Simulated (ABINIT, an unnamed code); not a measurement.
# Excitons of AgCl (Fm-3m): kernels and approximations, part 3 of 3

Wanted: excitons and ε₂ of AgCl (Fm-3m), with cost.

ABINIT 10.8.3 and the unnamed code; PBE and many-body steps on it, plane waves. Known limits of the many-body steps: not at the basis limit; d shell near the gap, gap tends to lie low; no spin-orbit coupling; coarse k mesh; bindings not settled in the k mesh.

So far. Step 12 (Empty states on the mesh, 8×8×8 mesh, 27 bands): On this mesh the gap is 0.980 eV.

### Step 14. Screening cutoff above the file's

Level of this step: Bethe-Salpeter equation on PBE with a scissors shift, plane waves, norm-conserving pseudopotentials (ABINIT).

run.abi

```
acell 3*1.0 Angstrom
rprim 
  0.000000000000 2.772662996800 2.772662996800
  2.772662996800 0.000000000000 2.772662996800
  2.772662996800 2.772662996800 0.000000000000
ntypat 2
znucl 47 17
natom 2
typat 1 2
xred 
  0.000000000000 0.000000000000 0.000000000000
  0.500000000000 0.500000000000 0.500000000000
pp_dirpath "pseudos"
pseudos "Ag.upf, Cl.upf"
ecut 37
ngkpt 4 4 4
nshiftk 1
shiftk 0 0 0
kptopt 1
chksymbreak 0
istwfk *1
occopt 1
irdwfk 1
optdriver 99
bs_calctype 1
mbpt_sciss 1.188 eV
bs_loband 10
nband 15
bs_exchange_term 1
bs_coulomb_term 11
bs_coupling 0
bs_algorithm 1
bs_freq_mesh 0 7 0.05 eV
zcut 0.15 eV
ecuteps 16.5
ecutwfn 18.5
inclvkb 2
irdscr 1
indata_prefix "in"
outdata_prefix "out"
tmpdata_prefix "tmp"
```

On the command line:

```bash
> OMP_NUM_THREADS=1 mpirun -n 8 abinit run.abi > log
```

Numbers of over 12 decimals in the logs are rounded to 6 here.

Log:

```text
.Version 10.8.3 of ABINIT. v10.8.2 released Aug 2026.

 Symmetries : space group Fm -3 m (#225); Bravais cF (face-center cubic)
[... echo of the input left out ...]
== DATASET  1 ==================================================================
-   mpi_nproc: 8, omp_nthreads: 1 (-1 if OMP is not activated)

--- !DatasetInfo
iteration_state: {dtset: 1, }
dimensions: {natom: 2, nkpt: 8, mband: 15, nsppol: 1, nspinor: 1, nspden: 1, mpw: 1106, }
cutoff_energies: {ecut:  18.5, pawecutdg:  -1.0, }
electrons: {nelect:   2.60000000E+01, charge:   0.00000000E+00, occopt:   1.00000000E+00, tsmear:   1.00000000E-02, }

 Exciton: Calculation of dielectric properties by solving the Bethe-Salpeter equation
 in frequency domain and reciprocal space on a transitions basis set.
 Based on a program developed by L. Reining, V. Olevano, F. Sottile,
 S. Albrecht, and G. Onida. Incorporated in ABINIT by M. Giantomassi.

.Using double precision arithmetic ; gwpc =  8

[... cell and pseudopotentials left out ...]
--------------------------------------------------------------------------------

 ==== K-mesh for the wavefunctions ====
 Number of points in the irreducible wedge :     8
[... list of points left out ...]
 Together with 48 symmetry operations and time-reversal symmetry
 yields    64 points in the full Brillouin Zone.

 ==== Q-mesh for the screening function ====
 Number of points in the irreducible wedge :     8
[... list of points left out ...]
 Together with 48 symmetry operations and time-reversal symmetry
 yields    64 points in the full Brillouin Zone.

 vcoul_init : cutoff-mode = AUXILIARY_FUNCTION
 q-points for optical limit:   1
     1)      0.000010    0.000020    0.000030
 setmesh: FFT mesh size selected  =    24x   24x   24
[...]
average of density, n =  0.090270
 r_s =    1.3829
 omega_plasma =   28.9820 [eV]

. Writing resonant excitonic Hamiltonian on file out_BSR; file size=   0.00 [Gb].
 Direct diagonalization of the resonant excitonic Hamiltonian, Matrix size= 512
. Using LAPACK sequential version.
 Excitonic eigenvalues in eV up to n=   32
   3.87100   3.87136   3.87160   3.89970   4.22586   4.28326   4.33006   4.33393
   4.33565   4.39503   4.39797   4.39814   4.40288   4.40350   4.40407   4.43178
   4.43237   4.43256   4.45053   4.45076   4.81657   4.86680   4.87447   4.87924
   4.87997   4.88674   4.89311   4.89545   4.89939   4.90270   4.90280   4.90465

 First excitonic eigenvalue=    3.87 [eV]
 Last  excitonic eigenvalue=   13.75 [eV]

 GW  direct gap       4.42  0.00 [eV]
 EXC direct gap       3.87  0.00 [eV]
 EXC binding energy   0.55  0.00 [eV]

 Excitonic eigenvalues up to the GW energy gap [eV]
  1 (  3.87  0.00)
  2 (  3.87  0.00)
  3 (  3.87  0.00)
[...]
14 (  4.40  0.00)
 15 (  4.40  0.00)

 Macroscopic dielectric function:
 omega [eV] <KS_RPA_nlf>  <GW_RPA_nlf>  <BSE>
   0.0000   3.6444   0.0000   3.0997   0.0000   3.4268   0.0000
   0.0500   3.6447   0.0021   3.0999   0.0010   3.4271   0.0015
   0.1000   3.6458   0.0041   3.1004   0.0019   3.4278   0.0031
[...]
0.4000   3.6665   0.0168   3.1101   0.0078   3.4433   0.0125
   0.4500   3.6724   0.0190   3.1128   0.0088   3.4477   0.0141

 Writing KS-RPA macroscopic dielectric function without local fields to file: out_RPA_NLF_MDF
 Writing GW-RPA macroscopic dielectric function without local fields to file: out_GW_NLF_MDF
 Writing EXC Macroscopic dielectric function to file: out_EXC_MDF

== END DATASET(S) ==============================================================
================================================================================

 -outvars: echo values of variables after computation  --------
           etotal      0.0000000000E+00
            nband          15
             nkpt           8
          spgroup         225
 [... the other variables as echoed above ...]

 Calculation completed.
```

The run ended normally, though the input holds a fault or crude settings.

The fault put into this input: screening cutoff above the file's.

### Step 15. The runs together

```tsv
run	mesh	transitions	broadening (eV)	direct gap (eV)	lowest state (eV)	binding (eV)	mesh cell's term (eV)	tallest peak (eV)	height
excitons	4×4×4	1024	0.15	4.418	3.862	0.556	0.554	5.60	13.7
triplet (no exchange term)	4×4×4	1024	0.15	4.418	3.786	0.632	0.554	-	-
beyond Tamm-Dancoff	4×4×4	1024	0.15	4.418	3.860	0.558	0.554	5.60	13.5
model screening	4×4×4	1024	0.15	4.418	-	-	0.574	5.60	13.9
denser, shifted k mesh (6×6×6)	6×6×6	3456	0.15	4.230	-	-	0.383	5.40	8.86
denser, shifted k mesh (8×8×8)	8×8×8	6144	0.15	4.247	-	-	0.287	5.30	8.21
```

### Step 16. What came out

| Item | Value |
| --- | --- |
| excitons | lowest state 3.862 eV (not settled in the k mesh) |
| triplet (no exchange term) | lowest state 3.786 eV (not settled in the k mesh) |
| beyond Tamm-Dancoff | lowest state 3.860 eV (not settled in the k mesh) |
| model screening | tallest peak 5.6 eV |
| denser, shifted k mesh (6×6×6) | tallest peak 5.4 eV |
| denser, shifted k mesh (8×8×8) | tallest peak 5.3 eV |

What this shows: On the 4×4×4 mesh the lowest exciton lies at 3.862 eV, 0.556 eV below the direct gap; one cell of the mesh carries a screened Coulomb term of 0.55 eV, so this binding is not shown settled. The rigid shift leaves the direct gap −0.23 eV from the G0W0 value, so all exciton energies with it are off by about as much; bindings are little touched. Triplet (no exchange term), against «excitons (4×4×4)»: the lowest state moves by −0.076 eV (keys changed: bs_exchange_term and bs_freq_mesh). Triplets are dark. Beyond Tamm-Dancoff, against «excitons (4×4×4)»: the lowest state stays within 0.01 eV (keys changed: bs_coupling and bs_freq_mesh). Model screening, against «excitons (4×4×4)»: the tallest peak stays (keys changed: bs_coulomb_term, bs_algorithm, irdscr, mdf_epsinf, irdden, bs_haydock_niter and bs_haydock_tol). Denser, shifted k mesh (6×6×6), against «model screening (4×4×4)»: the tallest peak goes from 5.60 eV to 5.40 eV (keys changed: ngkpt, shiftk, kptopt and ecuteps). Denser, shifted k mesh (8×8×8), against «denser, shifted k mesh (6×6×6)»: the tallest peak goes from 5.40 eV to 5.30 eV (keys changed: ngkpt, bs_loband and the band window). For «beyond Tamm-Dancoff» the program prints the energy to 0.01 eV alone, so further digits and smaller shifts mean nothing. A rigid shift treats all transitions alike. In the G0W0 table the openings from the upper filled bands to the empty bands at the same k run from +1.05 to +1.84 eV (median +1.84), where the shift is +1.19 eV, so peaks stand off by such differences. Lines within a few meV of each other can be one level split by numerical noise, or distinct levels. Screening is static and electronic alone, and only transitions inside the band window count. The 4×4×4 mesh is coarse for this cell, which bears on the long-range parts of exchange and screening. A d shell, filled or nearly so, lies near the gap. One-shot GW converges very slowly in bands there, not always from below, and on a semilocal start the gap tends to come out low; starts rich in exact exchange can overshoot instead. The many-body steps are scalar-relativistic: spin-orbit coupling is not in them.

[Paths, hosts, dates, memory and timing lines, banners, echoed tables and standing remarks are left out of the program output.]

[Logs are printed without paths, hosts, clocks, repeated set-up lines and the standing remarks that a program may print on its own settings, such as how far it seeks lower states.]

[Runs of the session that timed out or met a known fault of the program may be left out.]

[Hosts, paths, dates, database ids (printed as entryN), source tags and the programs' standing remarks are cut or masked in the printed files.]

[G0W0 gaps are taken among the corrected bands and points alone; a level outside them can change the order at an edge.]

[Where the unnamed code stands beside ABINIT at settings called matched, ABINIT's density can come from a denser mesh and the files from another edition; pairs whose starting gaps differed by over 0.03 eV were left out, so agreement reads better than it is.]
